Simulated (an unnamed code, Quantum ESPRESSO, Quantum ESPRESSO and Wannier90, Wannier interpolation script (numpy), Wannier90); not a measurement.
**MgTl: spin Hall conductivity from Wannier functions**

Aim: the intrinsic spin Hall conductivity of MgTl and its change with filling.

Method: PBE, plane waves, spinors with spin–orbit coupling; Wannier interpolation, in Quantum ESPRESSO and Wannier90.

The database entry behind the starting cell differs from later determinations by our own check (0.1 to 0.3 % short, probably kX units), so it need not match the best structure at ambient conditions.

## (1) The structure

It takes space group Pm-3m (No. 221, cubic). The conventional cell has a = 3.628 Å, b = 3.628 Å, c = 3.628 Å, α = 90.00°, β = 90.00°, γ = 90.00°. Nearest to Mg lie 8 Tl at 3.14 Å. Nearest to Tl lie 8 Mg at 3.14 Å. Farther neighbours are not listed.

The cell is taken from the Crystallography Open Database. 

## (2) Self-consistent run

Without spin–orbit coupling the spin Hall conductivity of a non-magnetic crystal vanishes, so the run uses two-component states. It also sets the energy scale for the windows of the Wannier step.

Input file scf.in:

```
&control
  calculation = 'scf', prefix = 'w', outdir = './tmp', pseudo_dir = './pseudo'
/
&system
  ibrav = 0, nat = 2, ntyp = 2
  ecutwfc = 71
  occupations = 'smearing', smearing = 'fd', degauss = 0.003675
  nbnd = 37
  noncolin = .true., lspinorb = .true.
/
&electrons
  conv_thr = 1e-09, mixing_beta = 0.4, mixing_mode = 'plain', electron_maxstep = 100
/
CELL_PARAMETERS angstrom
 3.62800000 0.00000000 0.00000000
 0.00000000 3.62800000 0.00000000
 0.00000000 0.00000000 3.62800000
ATOMIC_SPECIES
 Mg 1.0 Mg.upf
 Tl 1.0 Tl.upf
ATOMIC_POSITIONS crystal
 Mg 0.00000000 0.00000000 0.00000000
 Tl 0.50000000 0.50000000 0.50000000
K_POINTS automatic
 6 6 6 0 0 0
```

The run is started by

```sh
$ OMP_NUM_THREADS=1 mpirun -n 2 pw.x -nk 2 -in scf.in > scf.out
```

Log:

```text
[excerpt: banner, timings and solver notes left out]
Program PWSCF v.7.5 starts
     bravais-lattice index     =            0
     lattice parameter (alat)  =       6.8559  a.u.
     unit-cell volume          =     322.2541 (a.u.)^3
     number of atoms/cell      =            2
     number of atomic types    =            2
     number of electrons       =        23.00
     number of Kohn-Sham states=           37
     kinetic-energy cutoff     =      71.0000  Ry
     charge density cutoff     =     284.0000  Ry
     scf convergence threshold =      1.0E-09
     mixing beta               =       0.4000
     number of iterations used =            8  plain     mixing
     Exchange-correlation= PBE
                           (   1   4   3   4   0   0   0)
     Non magnetic calculation with spin-orbit
     celldm(1)=   6.855926  celldm(2)=   0.000000  celldm(3)=   0.000000
     celldm(4)=   0.000000  celldm(5)=   0.000000  celldm(6)=   0.000000
     crystal axes: (cart. coord. in units of alat)
               a(1) = (   1.000000   0.000000   0.000000 )
               a(2) = (   0.000000   1.000000   0.000000 )
               a(3) = (   0.000000   0.000000   1.000000 )
     reciprocal axes: (cart. coord. in units 2 pi/alat)
               b(1) = (  1.000000  0.000000  0.000000 )
               b(2) = (  0.000000  1.000000  0.000000 )
               b(3) = (  0.000000  0.000000  1.000000 )
     PseudoPot. # 1 for Mg read from file:
     ./pseudo/Mg.upf
     Pseudo is Norm-conserving, Zval = 10.0
     Generated using ONCVPSP code by D. R. Hamann
     PseudoPot. # 2 for Tl read from file:
     ./pseudo/Tl.upf
     Pseudo is Norm-conserving + core correction, Zval = 13.0
     Generated using ONCVPSP code by D. R. Hamann
     atomic species   valence    mass     pseudopotential
     Mg               10.00     1.00000     Mg( 1.00)
     Tl               13.00     1.00000     Tl( 1.00)
     48 Sym. Ops., with inversion, found
   Cartesian axes
     site n.     atom                  positions (alat units)
         1        Mg     tau(   1) = (   0.0000000   0.0000000   0.0000000  )
         2        Tl     tau(   2) = (   0.5000000   0.5000000   0.5000000  )
     number of k points=    20  Fermi-Dirac smearing, width (Ry)=  0.0037
                       cart. coord. in units 2pi/alat
        k(    1) = (   0.0000000   0.0000000   0.0000000), wk =   0.0046296
        k(    2) = (   0.0000000   0.0000000   0.1666667), wk =   0.0277778
[... cut ...]
    -3.2112  -3.2112  -3.2084  -3.2084  -1.1711  -1.1711  -0.9852  -0.9852
    -0.9569  -0.9569   3.6970   3.6970   8.4297   8.4297   9.0184   9.0184
     9.4550   9.4550  12.9658  12.9658  13.6557  13.6557  13.7905  13.7905
    17.0454  17.0454  24.0352  24.0358  24.0994
          k = 0.3333 0.3333-0.5000 (  3268 PWs)   bands (ev):
   -67.1610 -67.1610 -34.1032 -34.1032 -33.8149 -33.8149 -33.8145 -33.8145
    -3.2136  -3.2136  -3.2094  -3.2094  -1.2037  -1.2037  -0.9708  -0.9708
    -0.9181  -0.9181   4.5089   4.5089   7.3615   7.3615   9.6008   9.6008
    10.2883  10.2883  11.7089  11.7089  12.1556  12.1556  14.6867  14.6867
    15.3477  15.3477  25.0187  25.0187  25.5972
          k = 0.3333-0.5000-0.5000 (  3248 PWs)   bands (ev):
   -67.1610 -67.1610 -34.1030 -34.1030 -33.8146 -33.8146 -33.8144 -33.8144
    -3.2147  -3.2147  -3.2128  -3.2128  -1.2350  -1.2350  -0.9472  -0.9472
    -0.8855  -0.8855   5.2880   5.2880   7.9459   7.9459   8.7136   8.7136
    10.3993  10.3993  10.9514  10.9514  13.0461  13.0461  13.2834  13.2834
    13.6039  13.6039  26.5570  26.5574  26.7031
          k =-0.5000-0.5000-0.5000 (  3184 PWs)   bands (ev):
   -67.1610 -67.1610 -34.1017 -34.1017 -33.8133 -33.8133 -33.8133 -33.8133
    -3.2161  -3.2161  -3.2161  -3.2161  -1.2656  -1.2656  -0.8872  -0.8872
    -0.8872  -0.8872   6.0516   6.0516   8.4271   8.4271   9.7320   9.7320
     9.7320   9.7320  11.6360  11.6360  11.6360  11.6360  11.7770  11.7770
    11.7935  11.7935  29.1249  29.1250  29.2462
     the Fermi energy is     9.5446 ev
!    total energy              =    -240.12202882 Ry
     estimated scf accuracy    <          6.5E-10 Ry
     smearing contrib. (-TS)   =      -0.00048702 Ry
     internal energy E=F+TS    =    -240.12154180 Ry
     The total energy is F=E-TS. E is the sum of the following terms:
     one-electron contribution =    -105.87114114 Ry
     hartree contribution      =      61.51824857 Ry
     xc contribution           =     -54.03195016 Ry
     ewald contribution        =    -141.73669907 Ry
     convergence has been achieved in   8 iterations
     XML data file, charge density, pseudopotentials, collected wavefunctions
     Called by init_run:
     Called by electrons:
     Called by c_bands:
     Called by *egterg:
     Called by h_psi:
                                        0.00s GPU  (     393 calls)
     General routines
     Parallel routines
=------------------------------------------------------------------------------=
   JOB DONE.
=------------------------------------------------------------------------------=
=------------------------------------------------------------------------------=
   JOB DONE.
=------------------------------------------------------------------------------=
```

It took 26 s on 2 MPI ranks of Arm Neoverse V2, shared host; 52 s of CPU time.

Numbers from this step:

- Fermi energy: 9.545 eV

The run, held to time reversal, converged; its Fermi energy lies at 9.54 eV on this program's zero.

## (3) States along a path

A path that lies mostly off the mesh serves as the test of the interpolation.

Input file bands.in:

```
&control
  calculation = 'bands', prefix = 'w', outdir = './tmp', pseudo_dir = './pseudo', verbosity = 'low'
/
&system
  ibrav = 0, nat = 2, ntyp = 2
  ecutwfc = 71
  occupations = 'smearing', smearing = 'fd', degauss = 0.003675
  nbnd = 37
  noncolin = .true., lspinorb = .true.
/
&electrons
  conv_thr = 1e-09, mixing_beta = 0.4, mixing_mode = 'plain', electron_maxstep = 100, diago_full_acc = .true.
/
CELL_PARAMETERS angstrom
 3.62800000 0.00000000 0.00000000
 0.00000000 3.62800000 0.00000000
 0.00000000 0.00000000 3.62800000
ATOMIC_SPECIES
 Mg 1.0 Mg.upf
 Tl 1.0 Tl.upf
ATOMIC_POSITIONS crystal
 Mg 0.00000000 0.00000000 0.00000000
 Tl 0.50000000 0.50000000 0.50000000
K_POINTS crystal_b
6
 0.00000000 0.00000000 0.00000000 10
 0.00000000 0.50000000 0.00000000 10
 0.50000000 0.50000000 0.00000000 10
 0.00000000 0.00000000 0.00000000 10
 0.50000000 0.50000000 0.50000000 10
 0.00000000 0.50000000 0.00000000 10
```

The run is started by

```sh
$ OMP_NUM_THREADS=1 mpirun -n 2 pw.x -nk 2 -in bands.in > bands.out
```

Log:

```text
[excerpt: banner, timings and solver notes left out]
[banner, memory and clock lines left out]
     bravais-lattice index     =            0
     lattice parameter (alat)  =       6.8559  a.u.
     unit-cell volume          =     322.2541 (a.u.)^3
     number of atoms/cell      =            2
     number of atomic types    =            2
     number of electrons       =        23.00
     number of Kohn-Sham states=           37
     kinetic-energy cutoff     =      71.0000  Ry
     charge density cutoff     =     284.0000  Ry
     Exchange-correlation= PBE
[...]
17.3575  17.3575  18.0537  18.0537  19.4089
          k = 0.0000 0.5000 0.0000 (  3250 PWs)   bands (ev):
   -67.1614 -67.1614 -34.1013 -34.1013 -33.8144 -33.8144 -33.8112 -33.8112
    -3.2459  -3.2459  -3.1966  -3.1966  -1.1481  -1.1481  -1.0505  -1.0505
    -0.9768  -0.9768   2.2932   2.2932   4.6514   4.6514  13.5308  13.5308
    14.8212  14.8212  15.6111  15.6111  15.7168  15.7168  16.6772  16.6772
    16.7762  16.7762  17.2242  17.2242  19.0861
     XML data file, pseudopotentials, collected wavefunctions
                                        0.00s GPU  (    1271 calls)
                                        0.00s GPU  (    1271 calls)
```

It took 60 s on 2 MPI ranks.

## (4) States on the Wannier mesh

This interface needs every point of a uniform mesh, without symmetry, and many empty states for the outer window.

Input file nscf.in:

```
&control
  calculation = 'nscf', prefix = 'w', outdir = './tmp', pseudo_dir = './pseudo', verbosity = 'low'
/
&system
  ibrav = 0, nat = 2, ntyp = 2
  ecutwfc = 71
  occupations = 'smearing', smearing = 'fd', degauss = 0.003675
  nbnd = 52
  noncolin = .true., lspinorb = .true.
  nosym = .true., noinv = .true.
/
&electrons
  conv_thr = 1e-09, mixing_beta = 0.4, mixing_mode = 'plain', electron_maxstep = 100, diago_full_acc = .true.
/
CELL_PARAMETERS angstrom
 3.62800000 0.00000000 0.00000000
 0.00000000 3.62800000 0.00000000
 0.00000000 0.00000000 3.62800000
ATOMIC_SPECIES
 Mg 1.0 Mg.upf
 Tl 1.0 Tl.upf
ATOMIC_POSITIONS crystal
 Mg 0.00000000 0.00000000 0.00000000
 Tl 0.50000000 0.50000000 0.50000000
K_POINTS crystal
64
 0.0000000000 0.0000000000 0.0000000000 0.01562500
 0.0000000000 0.0000000000 0.2500000000 0.01562500
 0.0000000000 0.0000000000 0.5000000000 0.01562500
 ... (the rest of the uniform mesh)
```

The run is started by

```sh
$ OMP_NUM_THREADS=1 mpirun -n 2 pw.x -nk 2 -in nscf.in > nscf.out
```

Log:

```text
[excerpt: banner, timings and solver notes left out]
[banner, memory and clock lines left out]
     bravais-lattice index     =            0
     lattice parameter (alat)  =       6.8559  a.u.
     unit-cell volume          =     322.2541 (a.u.)^3
     number of atoms/cell      =            2
     number of atomic types    =            2
     number of electrons       =        23.00
     number of Kohn-Sham states=           52
     kinetic-energy cutoff     =      71.0000  Ry
     charge density cutoff     =     284.0000  Ry
[...]
-1.0210  -1.0210   2.1746   2.1746   8.6593   8.6593   9.3064   9.3064
     9.7618   9.7618  15.0022  15.0022  15.6317  15.6317  15.7681  15.7681
    19.8979  19.8979  21.0898  21.0898  21.1702  21.1702  21.8871  21.8871
    25.6893  25.6893  26.0595  26.0595  26.1450  26.1450  26.4630  26.4630
    26.8684  26.8684  29.5448  29.5448
     the Fermi energy is     9.6411 ev
     (compare with:     9.5446 eV, computed in scf)
     XML data file, pseudopotentials, collected wavefunctions
                                        0.00s GPU  (    1368 calls)
                                        0.00s GPU  (    1368 calls)
```

Wall time 1.8 min (2 MPI ranks); 3.6 min of CPU time.

## (5) Overlaps, projections and spin matrices

Overlaps between neighbouring points give spreads and the position operator; the spin matrices serve the spin current.

Input file pw2wan.in:

```
&inputpp
  outdir = './tmp', prefix = 'w', seedname = 'w'
  write_mmn = .true., write_amn = .true., write_spn = .true., spn_formatted = .true.
/
```

The run is started by

```sh
$ OMP_NUM_THREADS=1 mpirun -n 2 pw2wannier90.x -in pw2wan.in > pw2wannier90.out
```

Log:

```text
[excerpt: banner, timings and solver notes left out]
[banner, memory and clock lines left out]
     Reading nscf_save data
     ./tmp/w.save/
     IMPORTANT: XC functional enforced from input :
     Exchange-correlation= PBE
                           (   1   4   3   4   0   0   0)
     Any further DFT definition will be discarded
     Please, verify this is what you really want
     Reading collected, re-writing distributed wavefunctions
      Spin CASE ( non-collinear )
  Wannier mode is: standalone
  -----------------
  *** Reading nnkp
  -----------------
[...]
0.000000    0.000000    0.000000  1  1  1    1.000000
[... cut ...]
  *** Compute  A projections
  Number of local k points =       64
  AMN calculated
  ---------------
  *** Compute  M
  ---------------
  Number of local k points =       64
  MMN calculated
  ------------------
  *** Compute  Spin
  ------------------
  Number of local k points =       64
  SPIN calculated
  *** Orbital terms are not computed
  *** SHC terms are not computed
  ----------------
  *** Write bands
  ----------------
  *** Plot info is not printed
  *** Parity info is not printed
  ------------
  *** Stop pp
  ------------
     Internal routines:
     Internal routines:
```

Run time: 20 s. Hardware: 2 MPI ranks.

## (6) Wannier90

The subspace is chosen for smoothness across the zone with the frozen states kept; with no localisation steps the functions are the projections of the trial orbitals on that subspace.

Input file w.win:

```
num_wann = 16
num_bands = 34
exclude_bands = 1-18
dis_win_max = 25.89
dis_froz_max = 11.69
dis_num_iter = 100
dis_conv_tol = 1e-7
dis_mix_ratio = 0.8
num_iter = 0
conv_tol = 1e-6
conv_window = 4
num_print_cycles = 50
guiding_centres = true
spinors = true
spn_formatted = true
write_u_matrices = true
begin projections
f=0.000000,0.000000,0.000000:s;p
f=0.500000,0.500000,0.500000:s;p
end projections
begin unit_cell_cart
ang
 3.62800000 0.00000000 0.00000000
 0.00000000 3.62800000 0.00000000
 0.00000000 0.00000000 3.62800000
end unit_cell_cart
begin atoms_frac
Mg 0.00000000 0.00000000 0.00000000
Tl 0.50000000 0.50000000 0.50000000
end atoms_frac
mp_grid = 4 4 4
begin kpoints
 0.0000000000 0.0000000000 0.0000000000
 0.0000000000 0.0000000000 0.2500000000
 0.0000000000 0.0000000000 0.5000000000
 ... (the rest of the uniform mesh)
end kpoints
```

The run is started by

```sh
$ OMP_NUM_THREADS=1 mpirun -n 2 wannier90.x w > wannier90.out
```

Log:

```text
[excerpt: banners, tables of k-points and intermediate centres left out]
                                    SYSTEM
                                    ------
                              Lattice Vectors (Ang)
                    a_1     3.628000   0.000000   0.000000
                    a_2     0.000000   3.628000   0.000000
                    a_3     0.000000   0.000000   3.628000
                   Unit Cell Volume:      47.75313  (Ang^3)
                        Reciprocal-Space Vectors (Ang^-1)
                    b_1     1.731859   0.000000   0.000000
                    b_2     0.000000   1.731859   0.000000
                    b_3     0.000000   0.000000   1.731859
 *----------------------------------------------------------------------------*
 |   Site       Fractional Coordinate          Cartesian Coordinate (Ang)     |
 +----------------------------------------------------------------------------+
 | mg   1   0.00000   0.00000   0.00000   |    0.00000   0.00000   0.00000    |
 | tl   1   0.50000   0.50000   0.50000   |    1.81400   1.81400   1.81400    |
 *----------------------------------------------------------------------------*
                                ------------
                                K-POINT GRID
                                ------------
             Grid size =  4 x  4 x  4      Total points =   64
 *---------------------------------- MAIN ------------------------------------*
 |  Number of Wannier Functions               :                16             |
 |  Number of Objective Wannier Functions     :                16             |
 |  Number of input Bloch states              :                34             |
[... cut ...]
                   ------------------------------------------
 +---------------------------------------------------------------------+<-- DIS
 |  Iter     Omega_I(i-1)      Omega_I(i)      Delta (frac.)    Time   |<-- DIS
 +---------------------------------------------------------------------+<-- DIS
[... further iterations ...]
             <<<      Delta < 1.000E-07  over  3 iterations     >>>
             <<< Disentanglement convergence criteria satisfied >>>
        Final Omega_I    27.60597901 (Ang^2)
 +----------------------------------------------------------------------------+
 Writing checkpoint file w.chk... done
 *------------------------------- WANNIERISE ---------------------------------*
[... further iterations ...]
 | Iter  Delta Spread     RMS Gradient      Spread (Ang^2)  |<-- CONV
 +--------------------------------------------------------------------+<-- CONV
 Initial State
      0     0.425E+02     0.0000000000       42.4782596642  <-- CONV
 Final State
  WF centre and spread    1  (  0.000000, -0.000000,  0.000000 )     2.38416064
  WF centre and spread    2  ( -0.000000,  0.000000, -0.000000 )     2.38416064
  WF centre and spread    3  ( -0.000000, -0.000000, -0.000000 )     2.79556654
  WF centre and spread    4  ( -0.000000,  0.000000,  0.000000 )     2.79556654
  WF centre and spread    5  (  0.000000, -0.000000,  0.000000 )     2.79554075
  WF centre and spread    6  (  0.000000, -0.000000, -0.000000 )     2.79554075
  WF centre and spread    7  (  0.000000,  0.000000,  0.000000 )     2.79554075
  WF centre and spread    8  ( -0.000000, -0.000000,  0.000000 )     2.79554075
  WF centre and spread    9  (  1.814000,  1.814000,  1.814000 )     2.03499239
  WF centre and spread   10  (  1.814000,  1.814000,  1.814000 )     2.03499239
  WF centre and spread   11  (  1.814000,  1.814000,  1.814000 )     2.81089628
  WF centre and spread   12  (  1.814000,  1.814000,  1.814000 )     2.81089628
  WF centre and spread   13  (  1.814000,  1.814000,  1.814000 )     2.81121624
  WF centre and spread   14  (  1.814000,  1.814000,  1.814000 )     2.81121624
  WF centre and spread   15  (  1.814000,  1.814000,  1.814000 )     2.81121624
  WF centre and spread   16  (  1.814000,  1.814000,  1.814000 )     2.81121624
  Sum of centres and spreads ( 14.512000, 14.512000, 14.512000 )    42.47825966
         Spreads (Ang^2)       Omega I      =    27.605979009
        ================       Omega D      =     0.010946618
                               Omega OD     =    14.861334037
    Final Spread (Ang^2)       Omega Total  =    42.478259664
 Writing checkpoint file w.chk... done
 *---------------------------------------------------------------------------*
 |                               PLOTTING                                    |
 *---------------------------------------------------------------------------*
 All done: wannier90 exiting
```

Read from the output:

| Item | Value |
| --- | --- |
| gauge-invariant spread | 27.61 Å² |
| diagonal spread | 0.01095 Å² |
| off-diagonal spread | 14.86 Å² |
| total spread | 42.48 Å² |

(Part 1 of 2 ends here.)

[Logs and program files are shortened in this print: banners, set-up blocks, solver, clock and traceback lines can be left out without a mark of their own.]

[Logs are printed without paths, hosts, clocks, repeated set-up lines and the standing remarks that a program may print on its own settings, such as how far it seeks lower states.]

[Hosts, paths, dates, database ids (printed as entryN), source tags and the programs' standing remarks are cut or masked in the printed files.]

[Where a cell is said to come from a database of computed structures, the database is the Materials Project.]

[Lattice constants of own cells that a recipe calls measured were typed without a cited source.]
